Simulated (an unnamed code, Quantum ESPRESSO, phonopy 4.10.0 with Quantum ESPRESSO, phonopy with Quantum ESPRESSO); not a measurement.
## GaAs (F-43m): converging finite-displacement phonons

Wanted: convergence of finite-displacement phonons of GaAs (F-43m).

Program: Quantum ESPRESSO 7.5. Level of theory: DFT LDA, scalar-relativistic, plane waves, JTH PAW pseudopotentials (first level). Results are calculated unless marked as measured.

Most raw output is cut from this account.

**1. The starting structure**

It takes space group F-43m (No. 216, cubic). Conventional cell: a = 5.654 Å, b = 5.654 Å, c = 5.654 Å, α = 90.00°, β = 90.00°, γ = 90.00°. Ga has 4 As at 2.45 Å nearest. Nearest to As lie 4 Ga at 2.45 Å. Farther neighbours are not listed.

**2. A probe with smearing**

A cheap run with smearing and empty bands tells whether the crystal has a gap, which sets the smearing width and the k meshes later on.

This step: DFT LDA, scalar-relativistic, plane waves, PAW (unnamed code).

File input.yaml:

```yaml
crystal:
  lattice:
    - [-2.82685, 0.0, 2.82685]
    - [0.0, 2.82685, 2.82685]
    - [-2.82685, 2.82685, 0.0]
  atoms:
    - { symbol: Ga, position: [0.0, 0.0, 0.0] }
    - { symbol: As, position: [0.25, 0.25, 0.25] }
kpoints:
  mp_grid: { grid: [6, 6, 6] }
hamiltonian:
  xc: lda
scf:
  occupations: { method: gaussian, width: 0.1 }
output:
  forces: true
  stress: true
  eigenvalues: true
```

Run with:

```bash
$ dft run input.yaml --threads 4 --pin off --max-ram 9216MiB --backend cpu --events-out ev --progress --plain --runs-dir out
```

It took 0.43 s on 4 threads of Arm Neoverse V2, shared host; peak memory 0.3 GiB; 1.2 s of CPU time.

Worked out from the results:

```
pressure          : -1.918 GPa
volume per atom   : 22.59 Å³
gap on the k-mesh : 0.2800 eV
```

A gap of 0.28 eV on this mesh is too small to trust, so smearing is kept; the start stands at -1.9 GPa.

**3. Relaxing the cell, Quantum ESPRESSO LDA**

A level has its own equilibrium cell, which is sought here. Plane waves with JTH PAW potentials: the basis doesn't move with the atoms and converges with the cutoff.

This step: DFT LDA, scalar-relativistic, plane waves, JTH PAW pseudopotentials (Quantum ESPRESSO 7.5).

File relax.py:

```python
import os
import numpy as np
from ase.io import read, write
from ase.calculators.espresso import Espresso, EspressoProfile
from ase.constraints import FixSymmetry
from ase.optimize import BFGS
from ase.filters import FrechetCellFilter

def calculator(label):
    return Espresso(profile=EspressoProfile(command='mpirun -n 4 pw.x -nk 4', pseudo_dir=os.path.abspath('pseudo')), directory=label,
                    pseudopotentials={'Ga': 'Ga.upf', 'As': 'As.upf'}, kpts=(10, 10, 10),
                    input_data=dict(ecutwfc=50.0, ecutrho=250.0, occupations='smearing', smearing='gaussian', degauss=0.002, conv_thr=1e-10,
                                    mixing_beta=0.7, electron_maxstep=200, tprnfor=True, tstress=True))

atoms = read('POSCAR')
atoms.set_constraint(FixSymmetry(atoms, symprec=1e-3))
atoms.calc = calculator('relax')
opt = BFGS(FrechetCellFilter(atoms), trajectory='relax.traj')
if not opt.run(fmax=0.002, steps=80):
    raise RuntimeError('relaxation not converged')
print('cell', atoms.cell.cellpar().round(4), 'volume per atom', round(atoms.get_volume() / len(atoms), 4))
```

File POSCAR:

```
Ga As
 1.0000000000000000
    -2.8268499999999999    0.0000000000000000    2.8268499999999999
     0.0000000000000000    2.8268499999999999    2.8268499999999999
    -2.8268499999999999    2.8268499999999999    0.0000000000000000
 Ga  As 
   1   1
Direct
 -0.0000000000000000  0.0000000000000000 -0.0000000000000000
  0.2500000000000000  0.2500000000000000  0.2499999999999999
```

Run with:

```bash
$ python relax.py
```

The steps of the relaxation:

| step | energy less that of the first step (eV) | volume (Å³) |
| --- | --- | --- |
| 1 | 0.0000 | 45.18 |
| 2 | -0.0027 | 44.92 |
| 3 | -0.0070 | 43.92 |
| 4 | -0.0070 | 43.96 |

| conventional cell, symmetrised | before | after | change |
| --- | --- | --- | --- |
| a (Å) | 5.654 | 5.602 | -0.9 % |
| b (Å) | 5.654 | 5.602 | -0.9 % |
| c (Å) | 5.654 | 5.602 | -0.9 % |
| volume (Å³/atom) | 22.59 | 21.98 | -2.7 % |

The relaxed structure:

```
CELL_PARAMETERS angstrom
-2.80109 0.00000 2.80109
0.00000 2.80109 2.80109
-2.80109 2.80109 0.00000
ATOMIC_POSITIONS crystal
Ga 0.00000 0.00000 0.00000
As 0.25000 0.25000 0.25000
```

Worked out from the results:

| Property | Result |
| --- | --- |
| volume per atom | 21.98 Å³ |

The free energy falls by 3.5 meV an atom, and the optimiser's largest gradient, the cell's included, ends at 3.6e-4 eV/Å.

**4. Displaced cells, shift 0.02 Å**

At the zone centre all cells move alike, so single atoms of the unit cell are moved, by 0.02 Å along the few directions that symmetry leaves unlike.

File forces.py:

```python
import os
import numpy as np
from ase.io import read, write
from ase.calculators.espresso import Espresso, EspressoProfile
from glob import glob

def calculator(label):
    return Espresso(profile=EspressoProfile(command='mpirun -n 4 pw.x -nk 4', pseudo_dir=os.path.abspath('pseudo')), directory=label,
                    pseudopotentials={'Ga': 'Ga.upf', 'As': 'As.upf'}, kpts=(10, 10, 10),
                    input_data=dict(ecutwfc=50.0, ecutrho=250.0, occupations='smearing', smearing='gaussian', degauss=0.002, conv_thr=1e-10,
                                    mixing_beta=0.7, electron_maxstep=200, tprnfor=True, tstress=False))

forces = []
for name in sorted(glob('POSCAR-*')):
    atoms = read(name, format='vasp')
    atoms.calc = calculator(name.replace('POSCAR', 'disp'))
    forces.append(atoms.get_forces())
    print(name, 'energy', round(atoms.get_potential_energy(), 6), 'eV  largest force', round(float(abs(forces[-1]).max()), 5), 'eV/A', flush=True)
np.save('forces.npy', np.array(forces))
```

File POSCAR:

```
Ga As
 1.0000000000000000
    -2.8010942999999995    0.0000000000000000    2.8010942999999999
     0.0000000000000000    2.8010942999999995    2.8010942999999999
    -2.8010942999999995    2.8010942999999995    0.0000000000000000
 Ga  As 
   1   1
Direct
  0.0000000000000000  0.0000000000000000 -0.0000000000000000
  0.2500000000000000  0.2500000000000000  0.2500000000000000
```

File displace.py:

```python
import phonopy
from phonopy.interface.calculator import read_crystal_structure, write_supercells_with_displacements

cell, info = read_crystal_structure('POSCAR', interface_mode='vasp')
ph = phonopy.Phonopy(cell, supercell_matrix=[1, 1, 1], primitive_matrix='P')
ph.generate_displacements(distance=0.02)
write_supercells_with_displacements('vasp', ph.supercell, ph.supercells_with_displacements)
ph.save('phonopy_disp.yaml')
print(len(ph.supercells_with_displacements), 'displaced supercells of', len(ph.supercell), 'atoms')
```

Run with:

```bash
$ python displace.py
$ python forces.py
```

The largest force component is 0.14 eV/Å.

**5. Force constants by phonopy, shift 0.02 Å**

Forces over shifts give the constants, symmetry fills in the rest, and the drift of the forces is removed so that the acoustic modes vanish at Γ.

File phonons.py:

```python
import numpy as np
import phonopy

ph = phonopy.load('phonopy_disp.yaml', produce_fc=False, is_nac=False)
f = np.load('forces.npy')
ph.forces = f - f.mean(axis=1, keepdims=True)
ph.produce_force_constants()
ph.symmetrize_force_constants()
ph.run_qpoints([[0, 0, 0]])
print('THz', np.round(ph.qpoints.frequencies[0], 3))
ph.set_irreps([0, 0, 0], degeneracy_tolerance=0.05)
ph.show_irreps()
```

Run with:

```bash
$ python phonons.py
```

Worked out from the results:

```yaml
highest_optical_zone_centre_mode_no_lo_to_term: 269.1 cm⁻¹
lowest_optical_zone_centre_mode: 269.1 cm⁻¹
```

No LO-TO term; unit eigenvectors of the mass-weighted matrix. The modes at Γ (shares of kinetic energy by element, %):

| mode | frequency (cm⁻¹) | symmetry | Ga % | As % |
| --- | --- | --- | --- | --- |
| 1 | 0.0 | T2 | 48 | 52 |
| 2 | 0.0 | T2 | 48 | 52 |
| 3 | 0.0 | T2 | 48 | 52 |
| 4 | 269.1 | T2 | 52 | 48 |
| 5 | 269.1 | T2 | 52 | 48 |
| 6 | 269.1 | T2 | 52 | 48 |

Displacements in mode 4 (269.1 cm⁻¹), the largest set to 1:
```
Ga1  0.00  0.00  1.00
As2  0.00  0.00 -0.93
```

The lowest optical mode at Γ lies at 269 cm⁻¹.

**6. Forces on displaced atoms, shift 0.001 Å**

A small shift can drown in the noise of the forces and a large one picks up anharmonic terms, so the shift is scanned.

forces.py is that of step 4.

POSCAR is that of step 4.

displace.py: that of step 4 with these lines changed.

```diff
@@ -5,3 +5,3 @@
 ph = phonopy.Phonopy(cell, supercell_matrix=[1, 1, 1], primitive_matrix='P')
-ph.generate_displacements(distance=0.02)
+ph.generate_displacements(distance=0.001)
 write_supercells_with_displacements('vasp', ph.supercell, ph.supercells_with_displacements)
```

Run with:

```bash
$ python displace.py
$ python forces.py
```

The largest force component is 0.0068 eV/Å.

**7. From forces to phonons, shift 0.001 Å**

phonons.py is that of step 5.

Run with:

```bash
$ python phonons.py
```

The highest optical mode goes from 269.1 cm⁻¹ in the first run to 269.0 cm⁻¹ in the same cell.

**8. Side by side: Quantum ESPRESSO LDA JTH PAW 50 (own cell), shift 0.02 A and Quantum ESPRESSO LDA JTH PAW 50, shift 0.001 A**

Modes are matched by rank at each shared wavevector, so modes of unlike symmetry can be paired where their order differs.

Numbers from this step:

* root-mean-square difference: 0.02 cm⁻¹
* largest difference: 0.02 cm⁻¹

Mode numbers are those of the first run; the acoustic modes at Γ are left out. Frequencies side by side, by row:

| q (reciprocal lattice) | mode | Quantum ESPRESSO LDA JTH PAW 50 (own cell), shift 0.02 A (cm⁻¹) | Quantum ESPRESSO LDA JTH PAW 50, shift 0.001 A (cm⁻¹) |
| --- | --- | --- | --- |
| 0 0 0 | 4 | 269.1 | 269 |
| 0 0 0 | 5 | 269.1 | 269 |
| 0 0 0 | 6 | 269.1 | 269 |

The largest difference on the solved modes is 0.02 cm⁻¹, 0.0074 % of the first level's highest frequency.

**9. Forces on displaced atoms, shift 0.005 Å**

forces.py is that of step 6.

POSCAR is that of step 6.

displace.py: that of step 6 with these lines changed.

```diff
@@ -5,3 +5,3 @@
 ph = phonopy.Phonopy(cell, supercell_matrix=[1, 1, 1], primitive_matrix='P')
-ph.generate_displacements(distance=0.001)
+ph.generate_displacements(distance=0.005)
 write_supercells_with_displacements('vasp', ph.supercell, ph.supercells_with_displacements)
```

Run with:

```bash
$ python displace.py
$ python forces.py
```

The largest force component is 0.034 eV/Å.

**10. Force constants by phonopy, shift 0.005 Å**

phonons.py is that of step 7.

Run with:

```bash
$ python phonons.py
```

The highest optical mode goes from 269.1 cm⁻¹ in the first run to 269.0 cm⁻¹ in the same cell.

**11. The two compared: Quantum ESPRESSO LDA JTH PAW 50 (own cell), shift 0.02 A and Quantum ESPRESSO LDA JTH PAW 50, shift 0.005 A**

Modes are paired by rank here, not by symmetry.

Mode numbers are those of the first run; the acoustic modes at Γ are left out. Frequencies side by side, by row:

| q (reciprocal lattice) | mode | Quantum ESPRESSO LDA JTH PAW 50 (own cell), shift 0.02 A (cm⁻¹) | Quantum ESPRESSO LDA JTH PAW 50, shift 0.005 A (cm⁻¹) |
| --- | --- | --- | --- |
| 0 0 0 | 4 | 269.1 | 269 |
| 0 0 0 | 5 | 269.1 | 269 |
| 0 0 0 | 6 | 269.1 | 269 |

The largest difference on the solved modes is 0.02 cm⁻¹, 0.0074 % of the first level's highest frequency.

**12. Displaced cells, shift 0.05 Å**

forces.py is that of step 9.

POSCAR is that of step 9.

displace.py: that of step 9 with these lines changed.

```diff
@@ -5,3 +5,3 @@
 ph = phonopy.Phonopy(cell, supercell_matrix=[1, 1, 1], primitive_matrix='P')
-ph.generate_displacements(distance=0.005)
+ph.generate_displacements(distance=0.05)
 write_supercells_with_displacements('vasp', ph.supercell, ph.supercells_with_displacements)
```

Run with:

```bash
$ python displace.py
$ python forces.py
```

The largest force component is 0.34 eV/Å.

**13. Force constants by phonopy, shift 0.05 Å**

phonons.py is that of step 10.

Run with:

```bash
$ python phonons.py
```

The highest optical mode goes from 269.1 cm⁻¹ in the first run to 269.2 cm⁻¹ in the same cell.

**14. Side by side: Quantum ESPRESSO LDA JTH PAW 50 (own cell), shift 0.02 A and Quantum ESPRESSO LDA JTH PAW 50, shift 0.05 A**

Worked out from the results:

```yaml
root_mean_square_difference: 0.12 cm⁻¹
largest_difference: 0.12 cm⁻¹
```

Mode numbers are those of the first run; the acoustic modes at Γ are left out. Frequencies side by side, by row:

| q (reciprocal lattice) | mode | Quantum ESPRESSO LDA JTH PAW 50 (own cell), shift 0.02 A (cm⁻¹) | Quantum ESPRESSO LDA JTH PAW 50, shift 0.05 A (cm⁻¹) |
| --- | --- | --- | --- |
| 0 0 0 | 4 | 269.1 | 269.2 |
| 0 0 0 | 5 | 269.1 | 269.2 |
| 0 0 0 | 6 | 269.1 | 269.2 |

The largest difference on the solved modes is 0.12 cm⁻¹, 0.045 % of the first level's highest frequency.

**15. Forces on displaced atoms, shift 0.1 Å**

forces.py is that of step 12.

POSCAR is that of step 12.

displace.py: that of step 12 with these lines changed.

```diff
@@ -5,3 +5,3 @@
 ph = phonopy.Phonopy(cell, supercell_matrix=[1, 1, 1], primitive_matrix='P')
-ph.generate_displacements(distance=0.05)
+ph.generate_displacements(distance=0.1)
 write_supercells_with_displacements('vasp', ph.supercell, ph.supercells_with_displacements)
```

Run with:

```bash
$ python displace.py
$ python forces.py
```

The largest force component is 0.68 eV/Å.

**16. From forces to phonons, shift 0.1 Å**

phonons.py is that of step 13.

Run with:

```bash
$ python phonons.py
```

The highest optical mode goes from 269.1 cm⁻¹ in the first run to 269.6 cm⁻¹ in the same cell.

**17. Side by side: Quantum ESPRESSO LDA JTH PAW 50 (own cell), shift 0.02 A and Quantum ESPRESSO LDA JTH PAW 50, shift 0.1 A**

Numbers from this step:

* root-mean-square difference: 0.52 cm⁻¹
* largest difference: 0.52 cm⁻¹

Mode numbers are those of the first run; the acoustic modes at Γ are left out. Frequencies side by side, by row:

| q (reciprocal lattice) | mode | Quantum ESPRESSO LDA JTH PAW 50 (own cell), shift 0.02 A (cm⁻¹) | Quantum ESPRESSO LDA JTH PAW 50, shift 0.1 A (cm⁻¹) |
| --- | --- | --- | --- |
| 0 0 0 | 4 | 269.1 | 269.6 |
| 0 0 0 | 5 | 269.1 | 269.6 |
| 0 0 0 | 6 | 269.1 | 269.6 |

The largest difference on the solved modes is 0.52 cm⁻¹, 0.19 % of the first level's highest frequency.

**18. Displaced cells, shift 0.2 Å**

forces.py is that of step 15.

POSCAR is that of step 15.

displace.py: that of step 15 with these lines changed.

```diff
@@ -5,3 +5,3 @@
 ph = phonopy.Phonopy(cell, supercell_matrix=[1, 1, 1], primitive_matrix='P')
-ph.generate_displacements(distance=0.1)
+ph.generate_displacements(distance=0.2)
 write_supercells_with_displacements('vasp', ph.supercell, ph.supercells_with_displacements)
```

Run with:

```bash
$ python displace.py
$ python forces.py
```

The largest force component is 1.4 eV/Å.

**19. From forces to phonons, shift 0.2 Å**

phonons.py is that of step 16.

Run with:

```bash
$ python phonons.py
```

The highest optical mode goes from 269.1 cm⁻¹ in the first run to 271.0 cm⁻¹ in the same cell.

**20. The two compared: Quantum ESPRESSO LDA JTH PAW 50 (own cell), shift 0.02 A and Quantum ESPRESSO LDA JTH PAW 50, shift 0.2 A**

Numbers from this step:

* root-mean-square difference: 1.99 cm⁻¹
* largest difference: 1.99 cm⁻¹

Mode numbers are those of the first run; the acoustic modes at Γ are left out. Frequencies side by side, by row:

| q (reciprocal lattice) | mode | Quantum ESPRESSO LDA JTH PAW 50 (own cell), shift 0.02 A (cm⁻¹) | Quantum ESPRESSO LDA JTH PAW 50, shift 0.2 A (cm⁻¹) |
| --- | --- | --- | --- |
| 0 0 0 | 4 | 269.1 | 271 |
| 0 0 0 | 5 | 269.1 | 271 |
| 0 0 0 | 6 | 269.1 | 271 |

The largest difference on the solved modes is 1.99 cm⁻¹, 0.74 % of the first level's highest frequency.

**21. All levels side by side**

Results are set side by side.

Optical modes at the zone centre, no LO-TO term. Levels:

| level | volume (Å³/atom) | highest (cm⁻¹) | median (cm⁻¹) | lowest optical (cm⁻¹) | imaginary modes |
| --- | --- | --- | --- | --- | --- |
| Quantum ESPRESSO LDA JTH PAW 50 (own cell), shift 0.02 A | 21.98 | 269.1 | 269.1 | 269.1 | 0 |
| Quantum ESPRESSO LDA JTH PAW 50, shift 0.001 A | 21.98 | 269 | 269 | 269 | 0 |
| Quantum ESPRESSO LDA JTH PAW 50, shift 0.005 A | 21.98 | 269 | 269 | 269 | 0 |
| Quantum ESPRESSO LDA JTH PAW 50, shift 0.05 A | 21.98 | 269.2 | 269.2 | 269.2 | 0 |
| Quantum ESPRESSO LDA JTH PAW 50, shift 0.1 A | 21.98 | 269.6 | 269.6 | 269.6 | 0 |
| Quantum ESPRESSO LDA JTH PAW 50, shift 0.2 A | 21.98 | 271 | 271 | 271 | 0 |

The highest mode spans 269.0 to 271.0 cm⁻¹ over the rows.

**22. Summary of results**

| Quantity | Value |
| --- | --- |
| space group after relaxation | F-43m |
| highest and lowest optical mode, Quantum ESPRESSO LDA JTH PAW 50 (own cell), shift 0.02 A | 269 and 269 cm⁻¹ |
| highest and lowest optical mode, Quantum ESPRESSO LDA JTH PAW 50, shift 0.001 A | 269 and 269 cm⁻¹ |
| highest and lowest optical mode, Quantum ESPRESSO LDA JTH PAW 50, shift 0.005 A | 269 and 269 cm⁻¹ |
| highest and lowest optical mode, Quantum ESPRESSO LDA JTH PAW 50, shift 0.05 A | 269 and 269 cm⁻¹ |
| highest and lowest optical mode, Quantum ESPRESSO LDA JTH PAW 50, shift 0.1 A | 270 and 270 cm⁻¹ |
| highest and lowest optical mode, Quantum ESPRESSO LDA JTH PAW 50, shift 0.2 A | 271 and 271 cm⁻¹ |
| highest optical zone-centre mode (no LO-TO term) (first level) | 269.1 cm⁻¹ |

What this shows: Of the settings tried, shift 0.001 Å, shift 0.005 Å, shift 0.05 Å, shift 0.1 Å and shift 0.2 Å hold all modes within 3 cm⁻¹ of the first run, whose highest mode lies at 269 cm⁻¹. With Quantum ESPRESSO LDA the optical modes of GaAs at the zone centre lie at 269 cm⁻¹, so it is stable at Γ. Without the LO-TO term the highest polar mode is the transverse one. The rows at large shifts hold anharmonic terms. No row of the table has an imaginary mode at the zone centre; other wavevectors were not solved. Against the first run, shift 0.001 Å comes nearest (0.0 cm⁻¹ at most) and shift 0.2 Å is farthest (2.0 cm⁻¹). The first run is the reference of this series, not a converged limit; all members share its relaxed cell. Only the limit of small shifts gives harmonic frequencies; anharmonic terms grow as the square of the shift, soonest in soft modes. Linewidths and thermal expansion are left out.

[Host names and launcher messages were left out of these logs when they were recorded.]

[Logs are printed without paths, hosts, clocks, repeated set-up lines and the standing remarks that a program may print on its own settings, such as how far it seeks lower states.]

[Hosts, paths, dates, database ids (printed as entryN), source tags and the programs' standing remarks are cut or masked in the printed files.]
